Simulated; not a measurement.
# Charge state +1 of Cu_Ca in CaO (Fm-3m), part 2 of 3

One charge state (+1) of a substitutional impurity in CaO (Fm-3m), run in a cell of 54 host atoms with 1 Ca taken out and 1 Cu put in.

Plane-wave PAW DFT, r2SCAN; relaxation and single points of a defect supercell at fixed charge in a uniform background.

So far. Step 2 (Relaxing the atoms, r2SCAN): After 100 cycles the residual stands at 0.27, against 0.10 at cycle 51 and a least value of 0.0077. The cap of 100 cycles in the input ended the loop.

**3. Relaxing the atoms**

Level of this step: plane-wave PAW DFT, r2SCAN; relaxation of all atoms of a defect supercell at fixed charge in a uniform background; PAW set soft_1.

Each atom starts 0.05 Å or so off its site in a random direction: a symmetric start keeps its symmetry, and would miss off-centre moves and Jahn–Teller distortions. Forces are taken at one point at (¼, ¼, ¼). The cell holds 1 electron fewer than the neutral one, with a uniform background that keeps it neutral on the whole.

The mend: a small smearing, so that levels that cross can share an electron.

Contents of qp1.relax_smeared/input.yaml:

```yaml
crystal:
  lattice:
    - [0.0, 7.19307716, 7.19307716]
    - [7.19307716, 0.0, 7.19307716]
    - [7.19307716, 7.19307716, 0.0]
  atoms:
    - { symbol: Ca, position: [0.0, 0.0, 0.0] }
    - { symbol: O, position: [0.16666667, 0.16666667, 0.16666667] }
    - { symbol: Ca, position: [0.0, 0.0, 0.33333333] }
    - { symbol: O, position: [0.16666667, 0.16666667, 0.5] }
    - { symbol: Ca, position: [0.0, 0.0, 0.66666667] }
    - { symbol: O, position: [0.16666667, 0.16666667, 0.83333333] }
    - { symbol: Ca, position: [0.0, 0.33333333, 0.0] }
    - { symbol: O, position: [0.16666667, 0.5, 0.16666667] }
    - { symbol: Ca, position: [0.0, 0.33333333, 0.33333333] }
    - { symbol: O, position: [0.16666667, 0.5, 0.5] }
    - { symbol: Ca, position: [0.0, 0.33333333, 0.66666667] }
    - { symbol: O, position: [0.16666667, 0.5, 0.83333333] }
    - { symbol: Ca, position: [0.0, 0.66666667, 0.0] }
    - { symbol: O, position: [0.16666667, 0.83333333, 0.16666667] }
    - { symbol: Ca, position: [0.0, 0.66666667, 0.33333333] }
    - { symbol: O, position: [0.16666667, 0.83333333, 0.5] }
    - { symbol: Ca, position: [0.0, 0.66666667, 0.66666667] }
    - { symbol: O, position: [0.16666667, 0.83333333, 0.83333333] }
    - { symbol: Ca, position: [0.33333333, 0.0, 0.0] }
    - { symbol: O, position: [0.5, 0.16666667, 0.16666667] }
    - { symbol: Ca, position: [0.33333333, 0.0, 0.33333333] }
    - { symbol: O, position: [0.5, 0.16666667, 0.5] }
    - { symbol: Ca, position: [0.33333333, 0.0, 0.66666667] }
    - { symbol: O, position: [0.5, 0.16666667, 0.83333333] }
    - { symbol: Ca, position: [0.33333333, 0.33333333, 0.0] }
    - { symbol: O, position: [0.5, 0.5, 0.16666667] }
    - { symbol: Ca, position: [0.33333333, 0.33333333, 0.33333333] }
    - { symbol: O, position: [0.5, 0.5, 0.5] }
    - { symbol: Ca, position: [0.33333333, 0.33333333, 0.66666667] }
    - { symbol: O, position: [0.5, 0.5, 0.83333333] }
    - { symbol: Ca, position: [0.33333333, 0.66666667, 0.0] }
    - { symbol: O, position: [0.5, 0.83333333, 0.16666667] }
    - { symbol: Ca, position: [0.33333333, 0.66666667, 0.33333333] }
    - { symbol: O, position: [0.5, 0.83333333, 0.5] }
    - { symbol: Ca, position: [0.33333333, 0.66666667, 0.66666667] }
    - { symbol: O, position: [0.5, 0.83333333, 0.83333333] }
    - { symbol: Ca, position: [0.66666667, 0.0, 0.0] }
    - { symbol: O, position: [0.83333333, 0.16666667, 0.16666667] }
    - { symbol: Ca, position: [0.66666667, 0.0, 0.33333333] }
    - { symbol: O, position: [0.83333333, 0.16666667, 0.5] }
    - { symbol: Ca, position: [0.66666667, 0.0, 0.66666667] }
    - { symbol: O, position: [0.83333333, 0.16666667, 0.83333333] }
    - { symbol: Ca, position: [0.66666667, 0.33333333, 0.0] }
    - { symbol: O, position: [0.83333333, 0.5, 0.16666667] }
    - { symbol: Ca, position: [0.66666667, 0.33333333, 0.33333333] }
    - { symbol: O, position: [0.83333333, 0.5, 0.5] }
    - { symbol: Ca, position: [0.66666667, 0.33333333, 0.66666667] }
    - { symbol: O, position: [0.83333333, 0.5, 0.83333333] }
    - { symbol: Ca, position: [0.66666667, 0.66666667, 0.0] }
    - { symbol: O, position: [0.83333333, 0.83333333, 0.16666667] }
    - { symbol: Cu, position: [0.66666667, 0.66666667, 0.33333333] }
    - { symbol: O, position: [0.83333333, 0.83333333, 0.5] }
    - { symbol: Ca, position: [0.66666667, 0.66666667, 0.66666667] }
    - { symbol: O, position: [0.83333333, 0.83333333, 0.83333333] }
  host:
    repeats: [3, 3, 3]
    atoms:
      - { symbol: Ca, position: [0.0, 0.0, 0.0] }
      - { symbol: O, position: [0.5, 0.5, 0.5] }
total_charge: 1
basis:
  ecutwfc: 500
  xc_grid: 2
hamiltonian:
  xc: r2scan
  pseudopotentials: { kind: paw, paw: { folder: soft_1 } }
kpoints:
  mp_grid: { grid: [1, 1, 1], shift: [0.25, 0.25, 0.25] }
scf:
  occupations: { method: fermi_dirac, width: 0.01 }
  max_iter: 100
output:
  forces: true
  charged_corrections:
    epsilon: 3.85
    static_epsilon: 16.67
    defect_position: [0.666667, 0.666667, 0.333333]
relax:
  f_tol: 0.02
  max_steps: 80
  random_displacement: { amplitude: 0.05, seed: 3159 }
checkpoint:
  write: "../qp1.relax_smeared.run"
  compress: false
  write_wavefunctions: true
  write_every: 100000
```

Started as:

```bash
dft run input.yaml --threads 8 --pin off --max-ram 15073MiB --backend cpu --events-out ev --progress --plain --runs-dir out
```

Numbers of over 12 decimals in the logs are rounded to 6 here.

What it wrote:

```text
[...]
Crystal: 54 atoms, lattice volume = 744.345 Å³
Basis set: ecut = 500 eV, 18883 PW (Γ), exchange–correlation on 150×150×150 points (8 copies of the dense FFT grid, shifted against one another)
Bands: 274, of which v1, the nominal top of the filled ones, is band 220 counted from 1 (219 counted from 0)
Symmetry: 1 space group operations
k-points: 1
[...]
SCF iter   1: F=—  HF=-69461.944316 eV  |F-HF|=—  |Δ(HF+E_count)|=         —  Δρ=1.22e-1  dr2=1.32e2  dr2_τ=1.69e0  ethr=3.10e-3  ⟨swp⟩=9.0  Hψ=1319  notcnv=0  defer=32
[...]
SCF iter  23: F=-69450.248240 eV  HF=-69450.248241 eV  |F-HF|=8.31e-7  |Δ(HF+E_count)|=   5.34e-7  Δρ=1.21e-5  dr2=1.15e-6  dr2_τ=2.50e-8  ethr=2.27e-9  ⟨swp⟩=3.0  Hψ=500  notcnv=0
SCF 1 converged in 23 iterations: F = -69450.248240 eV  dr2 = 1.15e-6
[...]
relax step   1: F+E_penalty+E_count = -69450.24823979 eV  Δ(F+E_penalty+E_count) = +0.000e0 eV  max|allowed force component| = 8.489e-1 eV/Å  Δτ_max = 0.0000 Å  (23 SCF iters, dr2 threshold 1.00e-5 eV, accepted)
[... the SCF cycles and remarks between the steps are left out from here to the last step ...]
relax step   2: F+E_penalty+E_count = -69450.37037650 eV  Δ(F+E_penalty+E_count) = -1.221e-1 eV  max|allowed force component| = 1.061e0 eV/Å  Δτ_max = 0.1610 Å  (18 SCF iters, dr2 threshold 4.50e-5 eV, accepted)
relax step   3: F+E_penalty+E_count = -69450.97405269 eV  Δ(F+E_penalty+E_count) = -6.037e-1 eV  max|allowed force component| = 4.112e-1 eV/Å  Δτ_max = 0.0935 Å  (16 SCF iters, dr2 threshold 7.04e-5 eV, accepted)
relax step   4: F+E_penalty+E_count = -69451.07000702 eV  Δ(F+E_penalty+E_count) = -9.595e-2 eV  max|allowed force component| = 3.002e-1 eV/Å  Δτ_max = 0.0531 Å  (14 SCF iters, dr2 threshold 2.54e-5 eV, accepted)
relax step   5: F+E_penalty+E_count = -69451.11321694 eV  Δ(F+E_penalty+E_count) = -4.321e-2 eV  max|allowed force component| = 3.302e-1 eV/Å  Δτ_max = 0.0845 Å  (17 SCF iters, dr2 threshold 1.35e-5 eV, accepted)
relax step   6: F+E_penalty+E_count = -69451.16668428 eV  Δ(F+E_penalty+E_count) = -5.347e-2 eV  max|allowed force component| = 5.244e-1 eV/Å  Δτ_max = 0.0685 Å  (15 SCF iters, dr2 threshold 5.81e-5 eV, accepted)
relax step   7: F+E_penalty+E_count = -69451.28771829 eV  Δ(F+E_penalty+E_count) = -1.210e-1 eV  max|allowed force component| = 7.277e-1 eV/Å  Δτ_max = 0.1009 Å  (10 SCF iters, dr2 threshold 1.00e-4 eV, accepted)
relax step   8: F+E_penalty+E_count = -69451.36901661 eV  Δ(F+E_penalty+E_count) = -8.130e-2 eV  max|allowed force component| = 6.146e-1 eV/Å  Δτ_max = 0.0899 Å  (7 SCF iters, dr2 threshold 1.00e-4 eV, accepted)
relax step   9: F+E_penalty+E_count = -69451.45263947 eV  Δ(F+E_penalty+E_count) = -8.362e-2 eV  max|allowed force component| = 1.947e-1 eV/Å  Δτ_max = 0.1092 Å  (7 SCF iters, dr2 threshold 1.00e-4 eV, accepted)
relax step  10: F+E_penalty+E_count = -69451.46625449 eV  Δ(F+E_penalty+E_count) = -1.362e-2 eV  max|allowed force component| = 1.976e-1 eV/Å  Δτ_max = 0.0238 Å  (8 SCF iters, dr2 threshold 3.80e-6 eV, accepted)
relax step  11: F+E_penalty+E_count = -69451.47725590 eV  Δ(F+E_penalty+E_count) = -1.100e-2 eV  max|allowed force component| = 1.051e-1 eV/Å  Δτ_max = 0.0442 Å  (8 SCF iters, dr2 threshold 3.92e-6 eV, accepted)
relax step  12: F+E_penalty+E_count = -69451.50242155 eV  Δ(F+E_penalty+E_count) = -2.517e-2 eV  max|allowed force component| = 1.459e-1 eV/Å  Δτ_max = 0.0957 Å  (9 SCF iters, dr2 threshold 3.13e-6 eV, accepted)
relax step  13: F+E_penalty+E_count = -69451.46281105 eV  Δ(F+E_penalty+E_count) = +3.961e-2 eV  max|allowed force component| = 6.461e-1 eV/Å  Δτ_max = 0.1951 Å  (10 SCF iters, dr2 threshold 6.03e-6 eV, rejected (line search))
relax step  14: F+E_penalty+E_count = -69451.53622409 eV  Δ(F+E_penalty+E_count) = -3.380e-2 eV  max|allowed force component| = 4.680e-2 eV/Å  Δτ_max = 0.0976 Å  (10 SCF iters, accepted)
SCF iter   1: F=—  HF=-69451.521742 eV  |F-HF|=—  |Δ(HF+E_count)|=         —  Δρ=1.66e-3  dr2=7.92e-3  dr2_τ=7.16e-2  ethr=2.05e-5  ⟨swp⟩=6.0  Hψ=863  notcnv=0  defer=46
[...]
SCF iter   9: F=-69451.538321 eV  HF=-69451.538321 eV  |F-HF|=1.88e-8  |Δ(HF+E_count)|=   2.90e-8  Δρ=2.21e-6  dr2=3.12e-8  dr2_τ=4.40e-9  ethr=2.27e-11  ⟨swp⟩=4.0  Hψ=726  notcnv=0
SCF 15 converged in 9 iterations: F = -69451.538321 eV  dr2 = 3.12e-8
relax step  15: F+E_penalty+E_count = -69451.53832128 eV  Δ(F+E_penalty+E_count) = -2.097e-3 eV  max|allowed force component| = 8.551e-3 eV/Å  Δτ_max = 0.0193 Å  (9 SCF iters, accepted)
NSCF: frozen V_eff on 1 k-points
the band table was solved once a step of the walk had ended and its energy, with any forces and stress, was formed, with the checks that follow a solve (1122 applications of the Hamiltonian). They found nothing against the state; [...]
iter 1 solved again at ethr=7.11e-12 eV; its pass at ethr=3.10e-3 eV (dr2=3.13e-8 eV) is discarded
[...]
SCF iter   2: F=-69451.538321 eV  HF=-69451.538321 eV  |F-HF|=6.17e-9  |Δ(HF+E_count)|=  2.33e-10  Δρ=1.29e-6  dr2=1.09e-8  dr2_τ=1.79e-9  ethr=7.09e-12  ⟨swp⟩=3.0  Hψ=718  notcnv=0
SCF 16 converged in 2 iterations: F = -69451.538321 eV  dr2 = 1.09e-8
[...]
SCF converged after 2 iterations
Free energy (F): -69451.538321 eV
[...]
Internal energy: -69451.538321 eV  (E = F + TS)
E sigma→0 (E₀):  -69451.538321 eV
Fermi energy:    7.992488 eV
[...]
--- Forces (eV/Å), atoms counted from 1 ---
  atom   1  Ca     0.00160124     0.00000176    -0.00274880
  atom   2  O     -0.00229015    -0.00030976     0.00028535
  [... 25 atoms left out ...]
  atom  28  O      0.00393261     0.00207885    -0.00185917
  [... 3 atoms left out ...]
  atom  32  O     -0.00018543    -0.00245119     0.00121554
  atom  33  Ca     0.00089170     0.00069647     0.00214136
  atom  34  O      0.00153987    -0.00112491    -0.00296623
  atom  35  Ca     0.00209193     0.00035519     0.00074099
  [... 8 atoms left out ...]
  atom  44  O     -0.00015190     0.00210696     0.00474305
  atom  45  Ca    -0.00127181     0.00049137     0.00241136
  atom  46  O      0.00072828     0.00209641     0.00052471
  [... 3 atoms left out ...]
  atom  50  O     -0.00400496    -0.00149132     0.00278687
  atom  51  Cu    -0.00025091    -0.00052188     0.00061245
  [... 3 atoms left out ...]
  max |Σ_I F_I| component: 3.28e-2 eV/Å
--- Charged-cell corrections in eV (Makov–Payne, q = +1.000 e, ε = 16.670) ---
  F (periodic)     = -69451.538321  (uncorrected; the corrections below are reported, never added to it)
  E_corr1          = +0.137647  (monopole, q²α_M/2εL)
  F Makov-Payne    = -69451.400674  (F + E_corr1; no measured alignment; for a localised charge, not one spread in a band: unchecked)
  no potential alignment in this run, which stands beside a crystal: run the host's input off dft write-host-input, and read the two finished runs by dft place-levels (neither reads a slab, a wire or a sheet, whose cell leaves a vacuum)
--- Band table (eV) ---
[...]
--- Relaxed structure (15 steps of the walk, 14 accepted, 0 SCFs on fresh bases) ---
  F+E_penalty+E_count = -69451.53832128 eV   max|allowed force component| = 8.551e-3 eV/Å
  atoms:
    - { symbol: Ca, position: [0.003903, 0.003287, -0.003238] }
    - { symbol: O, position: [0.167731, 0.167076, 0.165484] }
    [... 25 atoms left out ...]
    - { symbol: O, position: [0.486341, 0.485674, 0.514319] }
    [... 3 atoms left out ...]
    - { symbol: O, position: [0.529648, 0.804646, 0.195564] }
    - { symbol: Ca, position: [0.336356, 0.660163, 0.339912] }
    - { symbol: O, position: [0.530038, 0.805043, 0.470788] }
    - { symbol: Ca, position: [0.336474, 0.660196, 0.664335] }
    [... 8 atoms left out ...]
    - { symbol: O, position: [0.805306, 0.528902, 0.195522] }
    - { symbol: Ca, position: [0.660817, 0.335677, 0.339958] }
    - { symbol: O, position: [0.805687, 0.529308, 0.470779] }
    [... 3 atoms left out ...]
    - { symbol: O, position: [0.848866, 0.848263, 0.152048] }
    - { symbol: Cu, position: [0.667673, 0.666985, 0.333160] }
    [... 3 atoms left out ...]
```

Elapsed: 2.7 min, on 8 threads of Arm Neoverse V2, shared host; peak memory 2 GiB.

Relaxation path:

| step | energy less that of the first step (eV) | largest force component (eV/Å) |
| --- | --- | --- |
| 1 | 0.0000 | 0.8489 |
| 2 | -0.1221 | 1.0612 |
| 3 | -0.7258 | 0.4112 |
| 4 | -0.8218 | 0.3002 |
| 5 | -0.8650 | 0.3302 |
| 6 | -0.9184 | 0.5244 |
| 7 | -1.0395 | 0.7277 |
| 8 | -1.1208 | 0.6146 |
| 9 | -1.2044 | 0.1947 |
| 10 | -1.2180 | 0.1976 |
| 11 | -1.2290 | 0.1051 |
| 12 | -1.2542 | 0.1459 |
| 13 | -1.2146 | 0.6461 |
| 14 | -1.2880 | 0.0468 |
| 15 | -1.2901 | 0.0086 |

Relaxation step 13 was tried and not accepted.

The atoms that moved most (Å, from the sites as typed, ahead of the random displacement, the mean shift of all atoms taken out):

| atom | dx | dy | dz | length |
| --- | --- | --- | --- | --- |
| O32 | 0.000 | 0.415 | -0.003 | 0.415 |
| O46 | -0.001 | -0.415 | 0.002 | 0.415 |
| O34 | -0.415 | 0.000 | 0.003 | 0.415 |
| O44 | 0.414 | 0.000 | -0.003 | 0.414 |
| O28 | -0.001 | -0.001 | -0.211 | 0.211 |
| O50 | 0.001 | 0.001 | 0.209 | 0.209 |
| Ca47 | 0.000 | -0.064 | -0.034 | 0.073 |
| Ca35 | -0.064 | 0.000 | -0.034 | 0.073 |

The largest force component ends at 0.0086 eV/Å, within the tolerance of 0.02 eV/Å. The energy fell by 1.29 eV, counted from the randomly displaced start.

Neighbours of Cu51 at the end:

| atom | distance (Å) |
| --- | --- |
| O32 | 1.983 |
| O46 | 1.983 |
| O34 | 1.983 |
| O44 | 1.983 |
| O50 | 2.607 |
| O28 | 2.609 |
| Ca9 | 3.354 |
| Ca21 | 3.354 |
| Ca49 | 3.355 |
| Ca53 | 3.355 |
| Ca35 | 3.370 |
| Ca47 | 3.370 |
| Ca13 | 3.370 |
| Ca37 | 3.370 |
| Ca45 | 3.371 |
| Ca33 | 3.371 |

(Part 2 of 3 ends here.)

[Logs are printed without paths, hosts, clocks, repeated set-up lines and the standing remarks that a program may print on its own settings, such as how far it seeks lower states.]

[Hosts, paths, dates, database ids (printed as entryN), source tags and the programs' standing remarks are cut or masked in the printed files.]

[A defect's name tells the site on which it was built; relaxed atoms can leave that site.]

[For some hosts the program warned that the k-mesh of the response run may be too coarse for force constants and the static dielectric constant; such warnings are not shown here.]
